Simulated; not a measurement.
## Collinear magnetic orders of EuZn2P2

Does EuZn2P2 prefer parallel or opposed moments?

Main program and level: unnamed code; PBEsol with U = 6 eV on Eu f; plane-wave spin-polarised DFT, collinear, default PAW files, self-consistent single point.

Experimental background.

For EuZn2P2, trigonal CaAl2Si2-type (oriented single crystal grown from Sn flux, 2 K), “Superexchange Interaction in Insulating EuZn2P2” (2023, arxiv:2307.11924) gives, by SQUID magnetisation isotherm: moment (saturated moment per Eu) 6.8 μB [field-saturated moment (14-24 kOe), not the zero-field ordered moment].

### 1. Starting point

The structure is trigonal, space group P-3m1 (No. 164). The conventional cell has a = 4.064 Å, b = 4.064 Å, c = 6.911 Å, α = 90.00°, β = 90.00°, γ = 120.00°. Nearest to Eu lie 6 P at 3.00 Å. Nearest to Zn lie 4 P at 2.44 to 2.51 Å. Nearest to P lie 4 Zn at 2.44 to 2.51 Å and 3 Eu at 3.00 Å. Farther neighbours are not listed.

### 2. Run 1 (ferro +)

The first start has every moment pointing the same way.

File input.yaml:

```yaml
crystal:
  lattice:
    - [4.0641881185, 0.0, 0.0]
    - [-2.0320940593, 3.5196901564, 0.0]
    - [0.0, 0.0, 6.91072704]
  atoms:
    - { symbol: Eu, position: [0.0, 0.0, 0.0], spin: 7.0 }
    - { symbol: Zn, position: [0.66666667, 0.33333333, 0.36594143] }
    - { symbol: Zn, position: [0.33333333, 0.66666667, 0.63405857] }
    - { symbol: P, position: [0.66666667, 0.33333333, 0.72976618] }
    - { symbol: P, position: [0.33333333, 0.66666667, 0.27023382] }
magnetization:
  spin_polarized: true
kpoints:
  mp_grid: { grid: [12, 12, 8] }
hamiltonian:
  xc: pbesol
  hubbard: { sites: [{ species: Eu, l: f, u_eff: 6.0 }] }
scf:
  occupations: { method: fermi_dirac, width: 0.1 }
checkpoint:
  write: ground.run
  compress: false
  write_wavefunctions: false
  write_every: 100000
```

Started as:

```bash
$ dft run input.yaml --threads 4 --pin off --max-ram 8192MiB --backend cpu --events-out ev --progress --plain --runs-dir out
```

Numbers of over 12 decimals in the logs are rounded to 6 here.

The program printed:

```text
Eu: projections on atomic orbitals take those of the free atom [Kr 4d10] 4f7 5s2 5p6 5d0 6s2, of charge +0.00 (hamiltonian.pseudopotentials.projection_atoms); the dataset's partial waves leave at most 1.0e-3 of an orbital's norm unspanned inside its sphere
Zn: projections on atomic orbitals take those of the free atom [Ar] 3d10 4s2, of charge +0.00 (hamiltonian.pseudopotentials.projection_atoms); the dataset's partial waves leave at most 6.8e-7 of an orbital's norm unspanned inside its sphere
P: projections on atomic orbitals take those of the free atom [Ne] 3s2 3p3, of charge +0.00 (hamiltonian.pseudopotentials.projection_atoms); the dataset's partial waves leave at most 1.0e-7 of an orbital's norm unspanned inside its sphere
Engine: dft, aarch64-unknown-linux-gnu
Pseudopotentials: kind: paw
Pseudopotential: Eu, paw, valence charge 17, recommended cutoff 420 eV (normal), Eu.paw
Pseudopotential: Zn, paw, valence charge 12, recommended cutoff 420 eV (normal), Zn.paw
Pseudopotential: P, paw, valence charge 5, recommended cutoff 420 eV (normal), P.paw
Functional definition: PBEsol
  exchange = pbesol_x
  correlation = pbesol_c
Crystal: 5 atoms, lattice volume = 98.856 Å³
Basis set: ecut = 420 eV, 1955 PW (Γ)
Bands: 39, of which v1, the nominal top of the filled ones, is band 26 counted from 1 (25 counted from 0)
Symmetry: 12 space group operations
Space group: P-3m1 (ITA 164), of the structure as read, at distance tolerance 4.6e-5 Å
Magnetic group: BNS 164.85 (UNI 1315), of the structure as read, at distance tolerance 4.6e-5 Å
k-points: 131 of 1152
Non-local potential: Eu, projectors of the file, l = 0: 3, l = 1: 2, l = 2: 2, l = 3: 3
Non-local potential: Zn, projectors of the file, l = 0: 2, l = 1: 2, l = 2: 3, l = 3: 1
Non-local potential: P, projectors of the file, l = 0: 2, l = 1: 2, l = 2: 2
PAW form: soft (Blöchl's): semilocal exchange-correlation on the pseudo side does not see the compensation charge
PAW frozen core: Eu, regenerated for the run's functional, and the local potential with it (the file was generated under x = pbe(κ = 0.804, μ = 0.219515), c = pbe(β = 0.066725))
PAW frozen core: Zn, regenerated for the run's functional, and the local potential with it (the file was generated under x = pbe(κ = 0.804, μ = 0.219515), c = pbe(β = 0.066725))
PAW frozen core: P, regenerated for the run's functional, and the local potential with it (the file was generated under x = pbe(κ = 0.804, μ = 0.219515), c = pbe(β = 0.066725))
PAW one-centre angular grid: Eu, 590 points (default); XC on 64 Gauss nodes
PAW one-centre angular grid: Zn, 590 points (default); XC on 64 Gauss nodes
PAW one-centre angular grid: P, 110 points (default); XC on 64 Gauss nodes
Initial density: superposition of atomic densities (chi_scale 0.1, normalization cell, long waves kept (reshape's long-wave potential 0.15 eV rms))
Initial wavefunctions: pseudopotential atomic-orbital guess
Functional: x = pbesol(κ = 0.804, μ = 0.123457), c = pbesol(β = 0.046)
SCF iter   1: F=—  HF=-16708.530049 eV  |F-HF|=—  |Δ(HF+E_count)|=         —  Δρ=3.68e-2 (↑3.68e-2 ↓2.60e-2)  dr2=2.60e0  dr2_m=4.55e-1  M=6.995 μB ∫|m|=7.085 μB  β_m=0.30  ethr=3.10e-3  ⟨swp⟩=6.7  Hψ=51003  notcnv=0  defer=89
preconditioner: auto → Kerker (q_TF=auto, 2.443 Å⁻¹)  [metal: Δε(μ)=0.081 eV  Ē_g=11.903 eV  σ=0.100 eV  W_gap=0.19  n_scr=22 (ndim 8)  ℏωp=26.1 eV  f_vac=0.000  D(μ)=0.22/eV (n_scr^D=0)]
spin=Collinear: Kerker preconditioning applied to the charge; magnetization (m = ρ↑ − ρ↓) channel mixes plain (no charge-response kernel on spin).
SCF iter   2: F=—  HF=-16708.757946 eV  |F-HF|=—  |Δ(HF+E_count)|=   2.28e-1  Δρ=2.45e-2 (↑2.45e-2 ↓1.83e-2)  dr2=1.31e0  dr2_m=2.08e-1  M=6.998 μB ∫|m|=7.113 μB  β_m=0.52  ethr=3.10e-3  ⟨swp⟩=2.8  Hψ=17018  notcnv=0  defer=2
preconditioner: auto → Resta (q_TF=auto, 2.443 Å⁻¹)  ε∞=5.6  [insulator: Δε(μ)=0.387 eV  Ē_g=12.150 eV  σ=0.100 eV  W_gap=0.55  n_scr=22 (ndim 8)  ℏωp=26.1 eV  f_vac=0.000  D(μ)=0.12/eV (n_scr^D=0)  ε∞_Penn≈5.6]
spin=Collinear: Resta preconditioning applied to the charge; magnetization (m = ρ↑ − ρ↓) channel mixes plain (no charge-response kernel on spin).
SCF iter   3: F=—  HF=-16709.625911 eV  |F-HF|=—  |Δ(HF+E_count)|=   8.68e-1  Δρ=1.12e-2 (↑1.12e-2 ↓5.78e-3)  dr2=3.02e-1  dr2_m=2.19e-2  M=7.000 μB ∫|m|=7.178 μB  β_m=0.60  ethr=2.56e-3  ⟨swp⟩=3.2  Hψ=26031  notcnv=0  defer=1
SCF iter   4: F=—  HF=-16709.728080 eV  |F-HF|=—  |Δ(HF+E_count)|=   1.02e-1  Δρ=3.12e-3 (↑3.01e-3 ↓3.12e-3)  dr2=2.80e-2  dr2_m=1.14e-3  M=7.000 μB ∫|m|=7.191 μB  β_m=0.60  ethr=5.92e-4  ⟨swp⟩=3.9  Hψ=27667  notcnv=0  defer=2
SCF iter   5: F=—  HF=-16709.728724 eV  |F-HF|=—  |Δ(HF+E_count)|=   6.44e-4  Δρ=1.87e-3 (↑1.87e-3 ↓1.22e-3)  dr2=6.08e-3  dr2_m=6.49e-4  M=7.000 μB ∫|m|=7.180 μB  β_m=0.61  ethr=5.49e-5  ⟨swp⟩=2.3  Hψ=20275  notcnv=0  defer=1
SCF iter   6: F=—  HF=-16709.731665 eV  |F-HF|=—  |Δ(HF+E_count)|=   2.94e-3  Δρ=1.03e-3 (↑1.03e-3 ↓6.97e-4)  dr2=2.64e-3  dr2_m=1.53e-4  M=7.000 μB ∫|m|=7.175 μB  β_m=0.81  ethr=1.19e-5  ⟨swp⟩=2.2  Hψ=17685  notcnv=0
SCF iter   7: F=—  HF=-16709.732931 eV  |F-HF|=—  |Δ(HF+E_count)|=   1.27e-3  Δρ=2.54e-4 (↑2.54e-4 ↓2.08e-4)  dr2=3.04e-4  dr2_m=7.29e-6  M=7.000 μB ∫|m|=7.177 μB  β_m=0.89  ethr=5.17e-6  ⟨swp⟩=2.7  Hψ=18053  notcnv=0
SCF iter   8: F=—  HF=-16709.733041 eV  |F-HF|=—  |Δ(HF+E_count)|=   1.10e-4  Δρ=7.30e-5 (↑7.30e-5 ↓4.78e-5)  dr2=2.45e-5  dr2_m=5.01e-7  M=7.000 μB ∫|m|=7.178 μB  β_m=0.95  ethr=5.96e-7  ⟨swp⟩=2.1  Hψ=13515  notcnv=0
Initial density: handed on by an earlier stage of this run
iter 1 solved again at ethr=5.19e-8 eV; its pass at ethr=1.96e-6 eV (dr2=2.65e-5 eV) is discarded
SCF iter   1: F=—  HF=-16709.733059 eV  |F-HF|=—  |Δ(HF+E_count)|=         —  Δρ=6.16e-5 (↑6.16e-5 ↓4.82e-5)  dr2=1.65e-5  dr2_m=6.55e-7  M=7.000 μB ∫|m|=7.178 μB  ethr=5.19e-8  ⟨swp⟩=2.2  Hψ=89148  notcnv=0
iteration 1: the SCF starts in the orbital order of the open f shells that the search before it chose, by its bands or by converging an SCF in each of two, with that order's moments; no other order was found more than 0.2 meV higher (one found slightly lower counts as degenerate)
preconditioner: auto → Kerker (q_TF=auto, 2.443 Å⁻¹)  [metal: Δε(μ)=0.145 eV  Ē_g=12.449 eV  σ=0.100 eV  W_gap=0.31  n_scr=22 (ndim 8)  ℏωp=26.1 eV  f_vac=0.009  D(μ)=0.10/eV (n_scr^D=0)]
spin=Collinear: Kerker preconditioning applied to the charge; magnetization (m = ρ↑ − ρ↓) channel mixes plain (no charge-response kernel on spin).
SCF iter   2: F=—  HF=-16709.733076 eV  |F-HF|=—  |Δ(HF+E_count)|=   1.68e-5  Δρ=2.65e-5 (↑2.65e-5 ↓2.45e-5)  dr2=1.95e-5  dr2_m=1.28e-8  M=7.000 μB ∫|m|=7.178 μB  β_m=0.30  ethr=3.24e-8  ⟨swp⟩=2.0  Hψ=15952  notcnv=0
SCF iter   3: F=—  HF=-16709.733075 eV  |F-HF|=—  |Δ(HF+E_count)|=   1.38e-6  Δρ=2.07e-5 (↑2.07e-5 ↓1.94e-5)  dr2=1.35e-5  dr2_m=1.42e-8  M=7.000 μB ∫|m|=7.178 μB  β_m=0.64  ethr=3.24e-8  ⟨swp⟩=1.0  Hψ=10219  notcnv=0
SCF iter   4: F=—  HF=-16709.733072 eV  |F-HF|=—  |Δ(HF+E_count)|=   2.24e-6  Δρ=2.17e-5 (↑2.17e-5 ↓7.03e-6)  dr2=1.39e-6  dr2_m=1.10e-7  M=7.000 μB ∫|m|=7.178 μB  β_m=0.53  ethr=2.64e-8  ⟨swp⟩=1.5  Hψ=10467  notcnv=0
SCF iter   5: F=—  HF=-16709.733072 eV  |F-HF|=—  |Δ(HF+E_count)|=   4.37e-7  Δρ=5.07e-6 (↑4.88e-6 ↓5.07e-6)  dr2=1.93e-7  dr2_m=3.74e-9  M=7.000 μB ∫|m|=7.178 μB  β_m=0.77  ethr=2.72e-9  ⟨swp⟩=1.9  Hψ=12399  notcnv=0
SCF iter   6: F=-16709.733072 eV  HF=-16709.733072 eV  |F-HF|=9.86e-9  |Δ(HF+E_count)|=   2.82e-8  Δρ=1.84e-6 (↑1.81e-6 ↓1.84e-6)  dr2=2.23e-8  dr2_m=1.60e-11  M=7.000 μB ∫|m|=7.178 μB  ethr=1.96e-10  ⟨swp⟩=5.9  Hψ=34308  notcnv=0
SCF 1 converged in 6 iterations: F = -16709.733072 eV  dr2 = 2.23e-8
  greatest PAW one-centre occupation: 1.000 electrons in one spin orbital (limit 2), on the Eu atom at site 0 (counted from 0), in its partial waves of l = 0
SCF converged after 14 iterations (8 of them in the search for the orbital order of the open f shells)
Magnetization: 6.9999 μB (28.9999 up, 22.0001 down)
Absolute magnetization: 7.1795 μB (∫|ρ↑−ρ↓|, with the PAW one-centre terms)
Spin contamination: 0.0175 ħ² per cell (⟨S²⟩ above its minimum at these occupations)
Per-site moments (μB) at R_I (Å): [(6.852824, 1.237051), (-0.00434131, 1.005632), (-0.00434131, 1.005632), (-0.028745, 1.005632), (-0.028745, 1.005632)]
Free energy (F): -16709.733072 eV
Harris-Foulkes:  -16709.733072 eV  (|F-HF|=9.86e-9)
Internal energy: -16709.728984 eV  (E = F + TS)
E sigma→0 (E₀):  -16709.731028 eV
Entropy (-TS):   -0.004088 eV (-0.818 meV/atom)
Fermi energy:    9.964441 eV
--- Per-component energies (eV) ---
  E_band       = 79.184068
  E_kinetic    = 756.252825
  E_local      = -5636.916535  (includes V_loc(G=0)·N_el)
  E_nonlocal   = 1775.308734
  E_hartree    = 2333.043745
  E_xc         = -571.253893
  E_vxc        = -431.367139  (∫ρ·V_xc dr)
  E_hubbard    = 0.175228  (on-site DFT+U / exact-exchange correction)
  E_vhub       = -20.568742  (the Hubbard potential's part of the band-sum identity)
  E_paw        = -10976.728721  (= ΣΔE_a)
  E_vpaw       = -1029.614554  (= ΣTr[D̂ρ^β])
  E_aug_tail   = -0.000732  (compensation charges beyond the density's cutoff)
  E_ewald      = -4391.883370
  E_core_change = 2.273733  (= ΣΔE_core)
  E_smearing   = -0.004088  (= −TS)
  E_closure    = -0.000000  (closes the sum)
  Σ components = -16709.733072   (vs F -16709.733072, Δ=0.00e0)
--- Band table (eV; the first three rows and the last of 262) ---
  k-point 0 ↑: bands = [... 22 lower, 8.0354, 8.1398, 8.1439, 8.1439, 9.8980, 9.9659, 9.9659, 10.7289, ... 9 higher]
  k-point 1 ↑: bands = [... 22 lower, 8.0356, 8.1398, 8.2089, 8.2089, 9.4912, 9.8569, 9.8569, 10.5521, ... 9 higher]
  k-point 2 ↑: bands = [... 22 lower, 8.0372, 8.1398, 8.3647, 8.3647, 8.8322, 9.6008, 9.6008, 10.4422, ... 9 higher]
  k-point 130 ↓: bands = [... 22 lower, 12.0422, 12.0422, 14.3852, 14.4622, 14.5108, 14.5108, 16.3511, 16.3511, ... 9 higher]
Occupation matrices written to <dir>
```

Elapsed: 33 s, on 4 threads of Arm Neoverse V2, shared host; peak memory 1.1 GiB; 2 min of CPU time.

In the SCF lines HF is the Harris–Foulkes energy and dr2 the Hartree energy of the density residual, in eV; the loop may stop once dr2 is under the threshold and the program's other checks hold. Hψ counts applications of the Hamiltonian.

Site moment by atom:

```
atom  site moment (μB)
 Eu1              6.85
 Zn2              0.00
 Zn3              0.00
  P4             -0.03
  P5             -0.03
```

The run ends ferromagnetic, with moments up to 6.85 μB.

### 3. Start 2: antiferro q=(0,1/2,0) +−

Wavevectors q are in fractions of the reciprocal vectors of the first cell as typed.

Opposed moments come next; the k mesh has the same density, so that energies compare.

This order needs a doubled cell of 10 atoms.

input.yaml, the sections that differ from step 2:

```yaml
crystal:
  lattice:
    - [4.0641881185, 0.0, 0.0]
    - [-4.0641881186, 7.0393803128, 0.0]
    - [0.0, 0.0, 6.91072704]
  atoms:
    - { symbol: Eu, position: [0.0, 0.0, 0.0], spin: 7.0 }
    - { symbol: Eu, position: [0.0, 0.5, 0.0], spin: -7.0 }
    - { symbol: Zn, position: [0.66666667, 0.166666665, 0.36594143] }
    - { symbol: Zn, position: [0.66666667, 0.666666665, 0.36594143] }
    - { symbol: Zn, position: [0.33333333, 0.333333335, 0.63405857] }
    - { symbol: Zn, position: [0.33333333, 0.833333335, 0.63405857] }
    - { symbol: P, position: [0.66666667, 0.166666665, 0.72976618] }
    - { symbol: P, position: [0.66666667, 0.666666665, 0.72976618] }
    - { symbol: P, position: [0.33333333, 0.333333335, 0.27023382] }
    - { symbol: P, position: [0.33333333, 0.833333335, 0.27023382] }
kpoints:
  mp_grid: { grid: [12, 6, 8] }
output:
  write_density: true
  write_potential: true
  elf: true
  volumetric_format: npy
# magnetization, hamiltonian, scf, checkpoint: as in step 2
```

The program printed:

```text
[...]
Crystal: 10 atoms, lattice volume = 197.712 Å³
Basis set: ecut = 420 eV, 3889 PW (Γ)
Bands: 73, of which v1, the nominal top of the filled ones, is band 51 counted from 1 (50 counted from 0)
Symmetry: 4 space group operations
[...]
k-points: 176 of 576
[...]
Starting magnetic order: antiferromagnet; a translation exchanges its spin sublattices: spin-degenerate at every k-point
[...]
SCF iter   1: F=—  HF=-33416.975893 eV  |F-HF|=—  |Δ(HF+E_count)|=         —  Δρ=3.22e-2 (↑3.22e-2 ↓3.22e-2)  dr2=5.25e0  dr2_m=9.23e-1  M=0.000 μB ∫|m|=13.943 μB  β_m=0.30  ethr=3.10e-3  ⟨swp⟩=6.8  Hψ=123729  notcnv=0  defer=232
[...]
SCF iter   8: F=-33419.453288 eV  HF=-33419.453288 eV  |F-HF|=3.41e-9  |Δ(HF+E_count)|=  6.48e-10  Δρ=6.03e-7 (↑5.02e-7 ↓6.03e-7)  dr2=1.29e-9  dr2_m=1.84e-10  M=0.000 μB ∫|m|=14.218 μB  ethr=6.21e-12  ⟨swp⟩=1.2  Hψ=72333  notcnv=0
SCF 1 converged in 8 iterations: F = -33419.453288 eV  dr2 = 1.29e-9
[...]
SCF converged after 16 iterations (8 of them in the search for the orbital order of the open f shells)
an eigenvalue changed by more than its tolerance at an iteration that met the thresholds in force, so the SCF went on 1 time: the last check found none over its tolerance
Magnetization: 0.0000 μB (51.0000 up, 51.0000 down)
Absolute magnetization: 14.2218 μB (∫|ρ↑−ρ↓|, with the PAW one-centre terms)
[...]
Per-site moments (μB) at R_I (Å): [(6.849953, 1.237051), (-6.849952, 1.237051), (0.00161725, 1.005632), (-0.00161727, 1.005632), (-0.00161727, 1.005632), (0.00161725, 1.005632), (-0.0057513, 1.005632), (0.00575128, 1.005632), (0.00575128, 1.005632), (-0.0057513, 1.005632)]
Free energy (F): -33419.453288 eV
[...]
Internal energy: -33419.447219 eV  (E = F + TS)
E sigma→0 (E₀):  -33419.450253 eV
Entropy (-TS):   -0.006069 eV (-0.607 meV/atom)
Fermi energy:    9.968917 eV
[...]
--- Band table (eV; the first three rows and the last of 352) ---
  k-point 0 ↑: bands = [... 47 lower, 8.2322, 9.7979, 9.8019, 9.8047, 10.2155, 10.5974, 11.1218, 11.6560, ... 18 higher]
  k-point 1 ↑: bands = [... 47 lower, 8.3577, 9.4101, 9.7028, 9.7082, 10.2532, 10.5293, 11.5710, 11.7180, ... 18 higher]
  k-point 2 ↑: bands = [... 47 lower, 8.5774, 8.7649, 9.4692, 9.4733, 10.3329, 10.4720, 11.7718, 12.2003, ... 18 higher]
  k-point 175 ↓: bands = [... 47 lower, 8.1564, 8.1893, 8.2123, 8.6291, 11.4116, 11.5687, 11.7959, 11.8387, ... 18 higher]
Occupation matrices written to <dir>
```

Run time: 4.7 min. Hardware: 4 threads; peak memory 3.7 GiB; 18 min of CPU time.

Site moment by atom:

```
atom  site moment (μB)
 Eu1              6.85
 Eu2             -6.85
 Zn3              0.00
 Zn4              0.00
 Zn5              0.00
 Zn6              0.00
  P7             -0.01
  P8              0.01
  P9              0.01
 P10             -0.01
```

The run ends antiferromagnetic, with moments up to 6.85 μB, 1.29 meV an atom above the first run in free energy.

### 4. Energies of the orders

Lowest of the starts tried; no proof of the ground state. Ranking, by row:

```
             typed order        final state  order kept  energy over the lowest (meV an atom)  energy (meV a magnetic atom)  largest moment (μB)  net moment (μB a cell)  atoms
                 ferro +      ferromagnetic         yes                                     0                             0                6.853                       7      5
antiferro q=(0,1/2,0) +-  antiferromagnetic         yes                                 1.286                         6.428                 6.85                       0     10
```

### 5. Summary of results

| Item | Value |
| --- | --- |
| lowest state found | ferromagnetic (typed ferro +) |
| largest site moment in that state | 6.85 μB |
| net moment a cell in that state | 7 μB |
| next state | antiferromagnetic, 6.43 meV a magnetic atom higher |

Of the runs that finished, the ferromagnetic state from the start «ferro +» lies lowest, with moments up to 6.85 μB, 6.4 meV a magnetic atom below the next, an antiferromagnetic state. The moments on Eu change by no more than 1 % between the orders, so they keep their size.

**Limits.** Only 2 distinct end states were reached, which is no proof of the ground state: further patterns and wavevectors are not in the ranking. Computed site moments are spin alone, and a bulk measurement is set against the net moment of the parallel state; measured ones hold the orbital part as well. The cell is a computed entry of a database, at its computed volume; whether it is the phase that this substance takes at low temperature was not checked, so the results belong to this structure alone. The 4f shell is half filled, so it carries no orbital moment to first order.

Calculation against experiment:

| quantity | measured | PBEsol with U = 6 eV on Eu f |
| --- | --- | --- |
| moment (net of the parallel state, a Eu) (μB) | 6.8 | 7.00 (+2.9 %) |

Measured values from arxiv:2307.11924 (2023).

How well it matches: The moment is off by +2.9 %. No cell relaxation is part of this session.

[Logs and program files are shortened in this print: banners, set-up blocks, solver, clock and traceback lines can be left out without a mark of their own.]

[Logs are printed without paths, hosts, clocks, repeated set-up lines and the standing remarks that a program may print on its own settings, such as how far it seeks lower states.]

[Hosts, paths, dates, database ids (printed as entryN), source tags and the programs' standing remarks are cut or masked in the printed files.]

[Where a cell is said to come from a database of computed structures, the database is the Materials Project.]
